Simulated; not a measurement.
Entries from a set of simulations; values are calculated unless marked as measured. Some values are withheld and marked by numbers in brackets.

## Collinear magnetic orders of CoCu2GeSe4

It takes space group I-4 (No. 82, tetragonal). The conventional cell has a = 5.600 Å, b = 5.600 Å, c = 11.165 Å, α = 90.00°, β = 90.00°, γ = 90.00°. Nearest to Co lie 4 Se at 2.38 Å. Cu has 4 Se at 2.42 Å nearest. Nearest to Cu lie 4 Se at 2.43 Å. Nearest to Ge lie 4 Se at 2.47 Å. Nearest to Se lie 1 Co at 2.38 Å and 2 Cu at 2.42 to 2.43 Å and 1 Ge at 2.47 Å. Farther neighbours and most contacts between anions are not listed.

- method: PBEsol with U = 3.5 eV on Co d and U = 6 eV on Cu d; plane-wave spin-polarised DFT, collinear, default PAW files, self-consistent single point (and 2 further levels or steps)
- program: unnamed code
- settings of one run: cutoff 420 eV, 8×8×8 k-mesh, Fermi-Dirac occupations, smearing width 0.05 eV, start orbitals atoms, PAW set soft 2
- cost: 5 runs, 31 min in all on 4 threads of Arm Neoverse V1, shared host (the runs of this entry)
- notes: In doubt: couplings from runs with rigid moments are approximate, which bears on exchange couplings and what follows from them. The program’s warnings: look outside group and minimisation memory short. Functional: PBEsol with U = 3.5 eV on Co d and U = 6 eV on Cu d. The cell is a computed entry of a database, at its computed volume; whether it is the phase that this substance takes at low temperature was not checked, so the results belong to this structure alone.
- lowest state found: ferromagnetic (initial ferro +++)
- largest site moment in that state: [1]
- net moment a cell in that state: 3 μB

Fill in the bracketed values.

[1] largest site moment in that state (CoCu2GeSe4): 2.32 μB. Of the runs that finished, the ferromagnetic state from the start «ferro +++» lies lowest, with moments up to 2.32 μB.

[Hosts, paths, dates, database ids (printed as entryN), source tags and the programs' standing remarks are cut or masked in the printed files.]

[Where a cell is said to come from a database of computed structures, the database is the Materials Project.]
